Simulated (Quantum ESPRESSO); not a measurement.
# CdS (Greenockite): band edges against volume, part 2 of 3

How do the gap and the masses of CdS (Greenockite) follow its volume? The cell was relaxed beforehand at this level; its volume lies 3.6 % over that of the starting entry.

Quantum ESPRESSO 7.5; DFT PBE, scalar-relativistic, plane waves, PseudoDojo norm-conserving pseudopotentials, table sr-pbe-0.4.1-standard.

So far, gap (eV): step 4 (band edges, V/V0 = 1) 1.11; step 6 (cell volume -2.0 %) 1.16; step 8 (cell volume +2.0 %) 1.06.

The database entry behind the starting cell differs from later determinations by our own check (about 0.35 % long), so it need not match the best structure at ambient conditions.

## (10) Band edges, V/V0 = 0.96

The input, bands.in:

```
&control
  verbosity = 'high'
   calculation = 'bands'
   prefix = 'x'
   outdir = './tmp'
   pseudo_dir = './pseudo'
/
&system
  nbnd = 36
   ibrav = 0
   nat = 4
   ntyp = 2
   ecutwfc = 102.0
   occupations = 'smearing'
   smearing = 'gaussian'
   degauss = 0.001
/
&electrons
  diago_full_acc = .true.
  diago_thr_init = 1.0d-9
   conv_thr = 1.0d-10
   mixing_beta = 0.7
   electron_maxstep = 100
/
ATOMIC_SPECIES
 Cd    112.4140  Cd.upf
 S      32.0600  S.upf
CELL_PARAMETERS angstrom
     4.140027455    0.000000000    0.000000000
    -2.070013727    3.585368948    0.000000000
     0.000000000    0.000000000    6.734299882
ATOMIC_POSITIONS crystal
 Cd     0.333333333   0.666666667  -0.000809978
 Cd     0.666666667   0.333333333   0.499190022
 S      0.333333333   0.666666667   0.375809978
 S      0.666666667   0.333333333   0.875809978
K_POINTS crystal
 106
   0.000000000  0.000000000  0.000000000 1
   0.005271247 -0.002635623  0.000000000 1
   0.000000000  0.004565034  0.000000000 1
   0.000000000  0.000000000  0.008574377 1
   0.003727334  0.001364299  0.000000000 1
   0.003727334 -0.005091633  0.000000000 1
   0.003727334 -0.001863667  0.006063000 1
   0.003727334 -0.001863667 -0.006063000 1
      [... 98 more points cut here ...]
```

The run is started by

```bash
$ OMP_NUM_THREADS=1 mpirun -n 4 pw.x -nk 4 -in bands.in > bands.out
```

What it wrote:

```text
[banner, memory and clock lines left out]
Program PWSCF v.7.5

     Atomic positions and unit cell read from directory:
     ./tmp/x.save/

     Message from routine setup:
     using ibrav=0 with symmetry is DISCOURAGED, use correct ibrav instead

     G-vector sticks info

     bravais-lattice index     =            0
     lattice parameter (alat)  =       7.8235  a.u.
     unit-cell volume          =     674.5686 (a.u.)^3
     number of atoms/cell      =            4
     number of atomic types    =            2
     number of electrons       =        52.00
[...]
14.4370  14.5590  16.7275  16.7296

          k = 0.0000 0.0053 0.0000 ( 11733 PWs)   bands (ev):

[...]
14.4370  14.5590  16.7275  16.7296

          k = 0.0000 0.0000 0.0053 ( 11729 PWs)   bands (ev):

[...]
14.4362  14.5583  16.7307  16.7307

     [... levels at further points cut ...]
          k = 0.0114-0.0114-0.0114 ( 11730 PWs)   bands (ev):

[...]
-0.3831  -0.2932  -0.2928   0.0448   2.5473   6.1181   6.1247   6.8166
     6.8601   6.8727   8.1090   9.6756  13.3372  13.3493  13.6449  14.4271
    14.4390  14.5543  16.7096  16.7280

     XML data file, pseudopotentials, collected wavefunctions
```

Wall time 99 s (4 MPI ranks of Arm Neoverse V2, shared host); peak memory 0.13 GiB; 6.6 min of CPU time.

Principal masses from central differences at 0.008 and 0.03 1/Å; none where several bands meet, where no mass tensor could be fitted or where the gap at the point is too small for a parabola; 0.04 and 0.08 1/Å away from Γ, extrapolated to zero step, since the plane-wave count jumps with k. Band extrema:

```csv
band,point,k1,k2,k3,valleys in the zone,degeneracy,E - E_VBM (eV),direct gap there (eV),m1 (m_e),m2 (m_e),m3 (m_e),DOS mass of one valley (m_e),conductivity mass (m_e),non-parabolicity (1/eV)
conduction,Γ,0,0,0,1,1,1.208,1.208,0.124,0.133,0.133,0.13,0.13,-
valence,Γ,0,0,0,1,2,0,1.208,-,-,-,-,-,-
```

The gap is 1.208 eV, +96 meV against the first member of the series.

## (11) Cell, V/V0 = 1.04

The cell differs from the one that the last finished run ended in (a 4.140 → 4.252 Å, b 4.140 → 4.252 Å, c 6.734 → 6.916 Å).

The input, relax.in:

```
&control
   calculation = 'vc-relax'
   prefix = 'x'
   outdir = './tmp'
   pseudo_dir = './pseudo'
   tprnfor = .true.
   tstress = .true.
   forc_conv_thr = 1.5d-04
   etot_conv_thr = 1.0d-06
   nstep = 40
/
&system
   ibrav = 0
   nat = 4
   ntyp = 2
   ecutwfc = 102.0
   occupations = 'smearing'
   smearing = 'gaussian'
   degauss = 0.001
/
&electrons
   conv_thr = 1.0d-10
   mixing_beta = 0.7
   electron_maxstep = 100
/
&ions
/
&cell
   press_conv_thr = 0.1
   cell_dofree = 'shape'
/
ATOMIC_SPECIES
 Cd    112.4140  Cd.upf
 S      32.0600  S.upf
CELL_PARAMETERS angstrom
     4.251973899    0.000000000    0.000000000
    -2.125986949    3.682317413    0.000000000
     0.000000000    0.000000000    6.916395516
ATOMIC_POSITIONS crystal
 Cd     0.333333333   0.666666667  -0.000809978
 Cd     0.666666667   0.333333333   0.499190022
 S      0.333333333   0.666666667   0.375809978
 S      0.666666667   0.333333333   0.875809978
K_POINTS automatic
 6 6 4 0 0 0
```

The run is started by

```bash
$ OMP_NUM_THREADS=1 mpirun -n 4 pw.x -nk 4 -in relax.in > relax.out
```

What it wrote:

```text
[banner, memory and clock lines left out]
Program PWSCF v.7.5

     Message from routine setup:
     using ibrav=0 with symmetry is DISCOURAGED, use correct ibrav instead

     G-vector sticks info

     bravais-lattice index     =            0
     lattice parameter (alat)  =       8.0351  a.u.
     unit-cell volume          =     730.7827 (a.u.)^3
     number of atoms/cell      =            4
     number of atomic types    =            2
[...]
Total force =     0.000183     Total SCF correction =     0.000010

     Computing stress (Cartesian axis) and pressure

          total   stress  (Ry/bohr**3)                   (kbar)     P=      -18.77
  -0.00012786   0.00000000   0.00000000          -18.81        0.00        0.00
   0.00000000  -0.00012786   0.00000000            0.00      -18.81        0.00
   0.00000000   0.00000000  -0.00012697            0.00        0.00      -18.68

     XML data file, charge density, pseudopotentials, collected wavefunctions
[key lines of the parts left out:]
!    total energy              =    -745.67076766 Ry
the Fermi energy is     5.9346 ev
convergence has been achieved in   9 iterations
```

It took 84 s on 4 MPI ranks; peak memory 0.19 GiB; 5.6 min of CPU time.

The pressure is -1.88 GPa.

## (12) Band edges, V/V0 = 1.04

The input, bands.in:

```
&control
  verbosity = 'high'
   calculation = 'bands'
   prefix = 'x'
   outdir = './tmp'
   pseudo_dir = './pseudo'
/
&system
  nbnd = 36
   ibrav = 0
   nat = 4
   ntyp = 2
   ecutwfc = 102.0
   occupations = 'smearing'
   smearing = 'gaussian'
   degauss = 0.001
/
&electrons
  diago_full_acc = .true.
  diago_thr_init = 1.0d-9
   conv_thr = 1.0d-10
   mixing_beta = 0.7
   electron_maxstep = 100
/
ATOMIC_SPECIES
 Cd    112.4140  Cd.upf
 S      32.0600  S.upf
CELL_PARAMETERS angstrom
     4.251973899    0.000000000    0.000000000
    -2.125986949    3.682317413    0.000000000
     0.000000000    0.000000000    6.916395516
ATOMIC_POSITIONS crystal
 Cd     0.333333333   0.666666667  -0.000809978
 Cd     0.666666667   0.333333333   0.499190022
 S      0.333333333   0.666666667   0.375809978
 S      0.666666667   0.333333333   0.875809978
K_POINTS crystal
 106
   0.000000000  0.000000000  0.000000000 1
   0.005413781 -0.002706891  0.000000000 1
   0.000000000  0.004688472  0.000000000 1
   0.000000000  0.000000000  0.008806228 1
   0.003828121  0.001401190  0.000000000 1
   0.003828121 -0.005229311  0.000000000 1
   0.003828121 -0.001914061  0.006226944 1
   0.003828121 -0.001914061 -0.006226944 1
      [... 98 more points cut here ...]
```

The run is started by

```bash
$ OMP_NUM_THREADS=1 mpirun -n 4 pw.x -nk 4 -in bands.in > bands.out
```

What it wrote:

```text
[banner, memory and clock lines left out]
Program PWSCF v.7.5

     Atomic positions and unit cell read from directory:
     ./tmp/x.save/

     Message from routine setup:
     using ibrav=0 with symmetry is DISCOURAGED, use correct ibrav instead

     G-vector sticks info

     bravais-lattice index     =            0
     lattice parameter (alat)  =       8.0351  a.u.
     unit-cell volume          =     730.7827 (a.u.)^3
     number of atoms/cell      =            4
     number of atomic types    =            2
     number of electrons       =        52.00
[...]
13.2878  13.2887  15.5971  15.5992

          k = 0.0000 0.0054 0.0000 ( 12685 PWs)   bands (ev):

[...]
13.2878  13.2887  15.5971  15.5992

          k = 0.0000 0.0000 0.0054 ( 12672 PWs)   bands (ev):

[...]
13.2878  13.2878  15.6003  15.6003

     [... levels at further points cut ...]
          k = 0.0117-0.0117-0.0117 ( 12683 PWs)   bands (ev):

[...]
-1.3045  -1.2343  -1.2339  -0.9534   1.9297   5.1517   5.1579   5.7542
     5.7894   5.8015   6.8503   8.4871  12.2600  12.2719  12.5609  13.1927
    13.2829  13.2905  15.5784  15.5978

     XML data file, pseudopotentials, collected wavefunctions
```

Elapsed: 1.7 min, on 4 MPI ranks; peak memory 0.13 GiB.

Principal masses from central differences at 0.008 and 0.03 1/Å; none where several bands meet, where no mass tensor could be fitted or where the gap at the point is too small for a parabola; 0.04 and 0.08 1/Å away from Γ, extrapolated to zero step, since the plane-wave count jumps with k. Band extrema:

```csv
band,point,k1,k2,k3,valleys in the zone,degeneracy,E - E_VBM (eV),direct gap there (eV),m1 (m_e),m2 (m_e),m3 (m_e),DOS mass of one valley (m_e),conductivity mass (m_e),non-parabolicity (1/eV)
conduction,Γ,0,0,0,1,1,1.018,1.018,0.112,0.12,0.12,0.117,0.117,0.92
valence,Γ,0,0,0,1,2,0,1.018,-,-,-,-,-,-
```

The gap is 1.018 eV, -94 meV against the first member of the series.

## (13) Cell, V/V0 = 0.94

The cell differs from the one that the last finished run ended in (a 4.252 → 4.111 Å, b 4.252 → 4.111 Å, c 6.916 → 6.687 Å).

relax.in, as its differences from that of step 11:

```diff
@@ -35,5 +35,5 @@
 CELL_PARAMETERS angstrom
-     4.251973899    0.000000000    0.000000000
-    -2.125986949    3.682317413    0.000000000
-     0.000000000    0.000000000    6.916395516
+     4.111075267    0.000000000    0.000000000
+    -2.055537633    3.560295618    0.000000000
+     0.000000000    0.000000000    6.687205335
 ATOMIC_POSITIONS crystal
```

The run is started by

```bash
$ OMP_NUM_THREADS=1 mpirun -n 4 pw.x -nk 4 -in relax.in > relax.out
```

What it wrote:

```text
[banner, memory and clock lines left out]
Program PWSCF v.7.5

     Message from routine setup:
     using ibrav=0 with symmetry is DISCOURAGED, use correct ibrav instead

     G-vector sticks info

     bravais-lattice index     =            0
     lattice parameter (alat)  =       7.7688  a.u.
     unit-cell volume          =     660.5151 (a.u.)^3
     number of atoms/cell      =            4
     number of atomic types    =            2
[...]
Total force =     0.000283     Total SCF correction =     0.000010

     Computing stress (Cartesian axis) and pressure

          total   stress  (Ry/bohr**3)                   (kbar)     P=       38.52
   0.00026180  -0.00000000   0.00000000           38.51       -0.00        0.00
  -0.00000000   0.00026180   0.00000000           -0.00       38.51        0.00
   0.00000000   0.00000000   0.00026197            0.00        0.00       38.54

     XML data file, charge density, pseudopotentials, collected wavefunctions
[key lines of the parts left out:]
!    total energy              =    -745.66713296 Ry
the Fermi energy is     7.5551 ev
convergence has been achieved in   9 iterations
```

Wall time 71 s (4 MPI ranks); peak memory 0.17 GiB.

The pressure is 3.85 GPa.

## (14) Band edges, V/V0 = 0.94

The input, bands.in:

```
&control
  verbosity = 'high'
   calculation = 'bands'
   prefix = 'x'
   outdir = './tmp'
   pseudo_dir = './pseudo'
/
&system
  nbnd = 36
   ibrav = 0
   nat = 4
   ntyp = 2
   ecutwfc = 102.0
   occupations = 'smearing'
   smearing = 'gaussian'
   degauss = 0.001
/
&electrons
  diago_full_acc = .true.
  diago_thr_init = 1.0d-9
   conv_thr = 1.0d-10
   mixing_beta = 0.7
   electron_maxstep = 100
/
ATOMIC_SPECIES
 Cd    112.4140  Cd.upf
 S      32.0600  S.upf
CELL_PARAMETERS angstrom
     4.111075267    0.000000000    0.000000000
    -2.055537633    3.560295618    0.000000000
     0.000000000    0.000000000    6.687205335
ATOMIC_POSITIONS crystal
 Cd     0.333333333   0.666666667  -0.000809978
 Cd     0.666666667   0.333333333   0.499190022
 S      0.333333333   0.666666667   0.375809978
 S      0.666666667   0.333333333   0.875809978
K_POINTS crystal
 106
   0.000000000  0.000000000  0.000000000 1
   0.005234384 -0.002617192  0.000000000 1
   0.000000000  0.004533109  0.000000000 1
   0.000000000  0.000000000  0.008514414 1
   0.003701268  0.001354758  0.000000000 1
   0.003701268 -0.005056026  0.000000000 1
   0.003701268 -0.001850634  0.006020600 1
   0.003701268 -0.001850634 -0.006020600 1
      [... 98 more points cut here ...]
```

The run is started by

```bash
$ OMP_NUM_THREADS=1 mpirun -n 4 pw.x -nk 4 -in bands.in > bands.out
```

What it wrote:

```text
[banner, memory and clock lines left out]
Program PWSCF v.7.5

     Atomic positions and unit cell read from directory:
     ./tmp/x.save/

     Message from routine setup:
     using ibrav=0 with symmetry is DISCOURAGED, use correct ibrav instead

     G-vector sticks info

     bravais-lattice index     =            0
     lattice parameter (alat)  =       7.7688  a.u.
     unit-cell volume          =     660.5151 (a.u.)^3
     number of atoms/cell      =            4
     number of atomic types    =            2
     number of electrons       =        52.00
[...]
14.7516  14.9317  17.0395  17.0415

          k = 0.0000 0.0052 0.0000 ( 11549 PWs)   bands (ev):

[...]
14.7516  14.9317  17.0395  17.0415

          k = 0.0000 0.0000 0.0052 ( 11549 PWs)   bands (ev):

[...]
14.7507  14.9310  17.0426  17.0426

     [... levels at further points cut ...]
          k = 0.0113-0.0113-0.0113 ( 11534 PWs)   bands (ev):

[...]
-0.1335  -0.0377  -0.0373   0.3165   2.7187   6.3882   6.3948   7.1135
     7.1600   7.1726   8.4570  10.0027  13.6332  13.6454  13.9418  14.7422
    14.7536  14.9263  17.0217  17.0399

     XML data file, pseudopotentials, collected wavefunctions
```

Elapsed: 88 s, on 4 MPI ranks; peak memory 0.13 GiB; 5.9 min of CPU time.

Principal masses from central differences at 0.008 and 0.03 1/Å; none where several bands meet, where no mass tensor could be fitted or where the gap at the point is too small for a parabola; 0.04 and 0.08 1/Å away from Γ, extrapolated to zero step, since the plane-wave count jumps with k. Band extrema:

```csv
band,point,k1,k2,k3,valleys in the zone,degeneracy,E - E_VBM (eV),direct gap there (eV),m1 (m_e),m2 (m_e),m3 (m_e),DOS mass of one valley (m_e),conductivity mass (m_e),non-parabolicity (1/eV)
conduction,Γ,0,0,0,1,1,1.257,1.257,0.127,0.136,0.136,0.133,0.133,-
valence,Γ,0,0,0,1,2,0,1.257,-,-,-,-,-,-
```

The gap is 1.257 eV, +145 meV against the first member of the series.

## (15) Cell, V/V0 = 1.06

The cell differs from the one that the last finished run ended in (a 4.111 → 4.279 Å, b 4.111 → 4.279 Å, c 6.687 → 6.960 Å).

relax.in, as its differences from that of step 13:

```diff
@@ -35,5 +35,5 @@
 CELL_PARAMETERS angstrom
-     4.111075267    0.000000000    0.000000000
-    -2.055537633    3.560295618    0.000000000
-     0.000000000    0.000000000    6.687205335
+     4.279057266    0.000000000    0.000000000
+    -2.139528633    3.705772297    0.000000000
+     0.000000000    0.000000000    6.960450179
 ATOMIC_POSITIONS crystal
```

The run is started by

```bash
$ OMP_NUM_THREADS=1 mpirun -n 4 pw.x -nk 4 -in relax.in > relax.out
```

What it wrote:

```text
[banner, memory and clock lines left out]
Program PWSCF v.7.5

     Message from routine setup:
     using ibrav=0 with symmetry is DISCOURAGED, use correct ibrav instead

     G-vector sticks info

     bravais-lattice index     =            0
     lattice parameter (alat)  =       8.0862  a.u.
     unit-cell volume          =     744.8362 (a.u.)^3
     number of atoms/cell      =            4
     number of atomic types    =            2
[...]
atom    4 type  2   force =     0.00000000    0.00000000    0.00010155

     Total force =     0.000203     Total SCF correction =     0.000006

     Computing stress (Cartesian axis) and pressure

          total   stress  (Ry/bohr**3)                   (kbar)     P=      -26.86
[...]
-0.00000000  -0.00018287  -0.00000000           -0.00      -26.90       -0.00
  -0.00000000  -0.00000000  -0.00018208           -0.00       -0.00      -26.79

     XML data file, charge density, pseudopotentials, collected wavefunctions
[key lines of the parts left out:]
!    total energy              =    -745.66861470 Ry
the Fermi energy is     5.6485 ev
convergence has been achieved in   9 iterations
```

Wall time 1.7 min (4 MPI ranks); peak memory 0.19 GiB; 6.8 min of CPU time.

The pressure is -2.69 GPa.

## (16) Band edges, V/V0 = 1.06

The input, bands.in:

```
&control
  verbosity = 'high'
   calculation = 'bands'
   prefix = 'x'
   outdir = './tmp'
   pseudo_dir = './pseudo'
/
&system
  nbnd = 36
   ibrav = 0
   nat = 4
   ntyp = 2
   ecutwfc = 102.0
   occupations = 'smearing'
   smearing = 'gaussian'
   degauss = 0.001
/
&electrons
  diago_full_acc = .true.
  diago_thr_init = 1.0d-9
   conv_thr = 1.0d-10
   mixing_beta = 0.7
   electron_maxstep = 100
/
ATOMIC_SPECIES
 Cd    112.4140  Cd.upf
 S      32.0600  S.upf
CELL_PARAMETERS angstrom
     4.279018839    0.000000000    0.000000000
    -2.139509419    3.705739018    0.000000000
     0.000000000    0.000000000    6.960575194
ATOMIC_POSITIONS crystal
 Cd     0.333333333   0.666666667  -0.000819356
 Cd     0.666666667   0.333333333   0.499180644
 S      0.333333333   0.666666667   0.375819356
 S      0.666666667   0.333333333   0.875819356
K_POINTS crystal
 106
   0.000000000  0.000000000  0.000000000 1
   0.005448216 -0.002724108  0.000000000 1
   0.000000000  0.004718293  0.000000000 1
   0.000000000  0.000000000  0.008862480 1
   0.003852470  0.001410102  0.000000000 1
   0.003852470 -0.005262573  0.000000000 1
   0.003852470 -0.001926235  0.006266719 1
   0.003852470 -0.001926235 -0.006266719 1
      [... 98 more points cut here ...]
```

The run is started by

```bash
$ OMP_NUM_THREADS=1 mpirun -n 4 pw.x -nk 4 -in bands.in > bands.out
```

What it wrote:

```text
[banner, memory and clock lines left out]
Program PWSCF v.7.5

     Atomic positions and unit cell read from directory:
     ./tmp/x.save/

     Message from routine setup:
     using ibrav=0 with symmetry is DISCOURAGED, use correct ibrav instead

     G-vector sticks info

     bravais-lattice index     =            0
     lattice parameter (alat)  =       8.0862  a.u.
     unit-cell volume          =     744.8362 (a.u.)^3
     number of atoms/cell      =            4
     number of atomic types    =            2
     number of electrons       =        52.00
[...]
13.0250  13.0262  15.3407  15.3427

          k =-0.0000 0.0054 0.0000 ( 12917 PWs)   bands (ev):

[...]
13.0252  13.0260  15.3405  15.3429

          k = 0.0000 0.0000 0.0054 ( 12925 PWs)   bands (ev):

[...]
13.0250  13.0254  15.3437  15.3440

     [... levels at further points cut ...]
          k = 0.0118-0.0118-0.0118 ( 12918 PWs)   bands (ev):

[...]
-1.5175  -1.4512  -1.4510  -1.1828   1.7902   4.9355   4.9414   5.5162
     5.5503   5.5620   6.5656   8.2167  12.0144  12.0265  12.3128  12.8837
    13.0192  13.0281  15.3219  15.3412

     XML data file, pseudopotentials, collected wavefunctions
```

The job ended after 1.8 min (4 MPI ranks; peak memory 0.13 GiB; 7.1 min of CPU time).

Principal masses from central differences at 0.008 and 0.03 1/Å; none where several bands meet, where no mass tensor could be fitted or where the gap at the point is too small for a parabola; 0.04 and 0.08 1/Å away from Γ, extrapolated to zero step, since the plane-wave count jumps with k. Band extrema:

```csv
band,point,k1,k2,k3,valleys in the zone,degeneracy,E - E_VBM (eV),direct gap there (eV),m1 (m_e),m2 (m_e),m3 (m_e),DOS mass of one valley (m_e),conductivity mass (m_e),non-parabolicity (1/eV)
conduction,Γ,0,0,0,1,1,0.9721,0.9721,0.109,0.116,0.116,0.114,0.114,0.96
valence,Γ,0,0,0,1,2,0,0.9721,-,-,-,-,-,-
```

The gap is 0.972 eV, -140 meV against the first member of the series.

## (17) Cell, V/V0 = 0.91

The cell differs from the one that the last finished run ended in (a 4.279 → 4.067 Å, b 4.279 → 4.067 Å, c 6.961 → 6.615 Å).

relax.in, as its differences from that of step 15:

```diff
@@ -35,5 +35,5 @@
 CELL_PARAMETERS angstrom
-     4.279057266    0.000000000    0.000000000
-    -2.139528633    3.705772297    0.000000000
-     0.000000000    0.000000000    6.960450179
+     4.066866730    0.000000000    0.000000000
+    -2.033433365    3.522009902    0.000000000
+     0.000000000    0.000000000    6.615294328
 ATOMIC_POSITIONS crystal
```

The run is started by

```bash
$ OMP_NUM_THREADS=1 mpirun -n 4 pw.x -nk 4 -in relax.in > relax.out
```

What it wrote:

```text
[banner, memory and clock lines left out]
Program PWSCF v.7.5

     Message from routine setup:
     using ibrav=0 with symmetry is DISCOURAGED, use correct ibrav instead

     G-vector sticks info

     bravais-lattice index     =            0
     lattice parameter (alat)  =       7.6853  a.u.
     unit-cell volume          =     639.4348 (a.u.)^3
     number of atoms/cell      =            4
     number of atomic types    =            2
[...]
atom    4 type  2   force =     0.00000000    0.00000000    0.00003180

     Total force =     0.000064     Total SCF correction =     0.000000

     Computing stress (Cartesian axis) and pressure

          total   stress  (Ry/bohr**3)                   (kbar)     P=       62.97
[...]
0.00000000   0.00042787  -0.00000000            0.00       62.94       -0.00
   0.00000000   0.00000000   0.00042840            0.00        0.00       63.02

     XML data file, charge density, pseudopotentials, collected wavefunctions
[key lines of the parts left out:]
!    total energy              =    -745.65985217 Ry
the Fermi energy is     8.1121 ev
convergence has been achieved in  11 iterations
```

Wall time 3.9 min (4 MPI ranks); peak memory 0.17 GiB; 15 min of CPU time.

The pressure is 6.30 GPa.

(Continued in part 3 of 3.)

[Launcher and loader lines and one remark on files are left out of these logs.]

[Logs are printed without paths, hosts, clocks, repeated set-up lines and the standing remarks that a program may print on its own settings, such as how far it seeks lower states.]

[Hosts, paths, dates, database ids (printed as entryN), source tags and the programs' standing remarks are cut or masked in the printed files.]
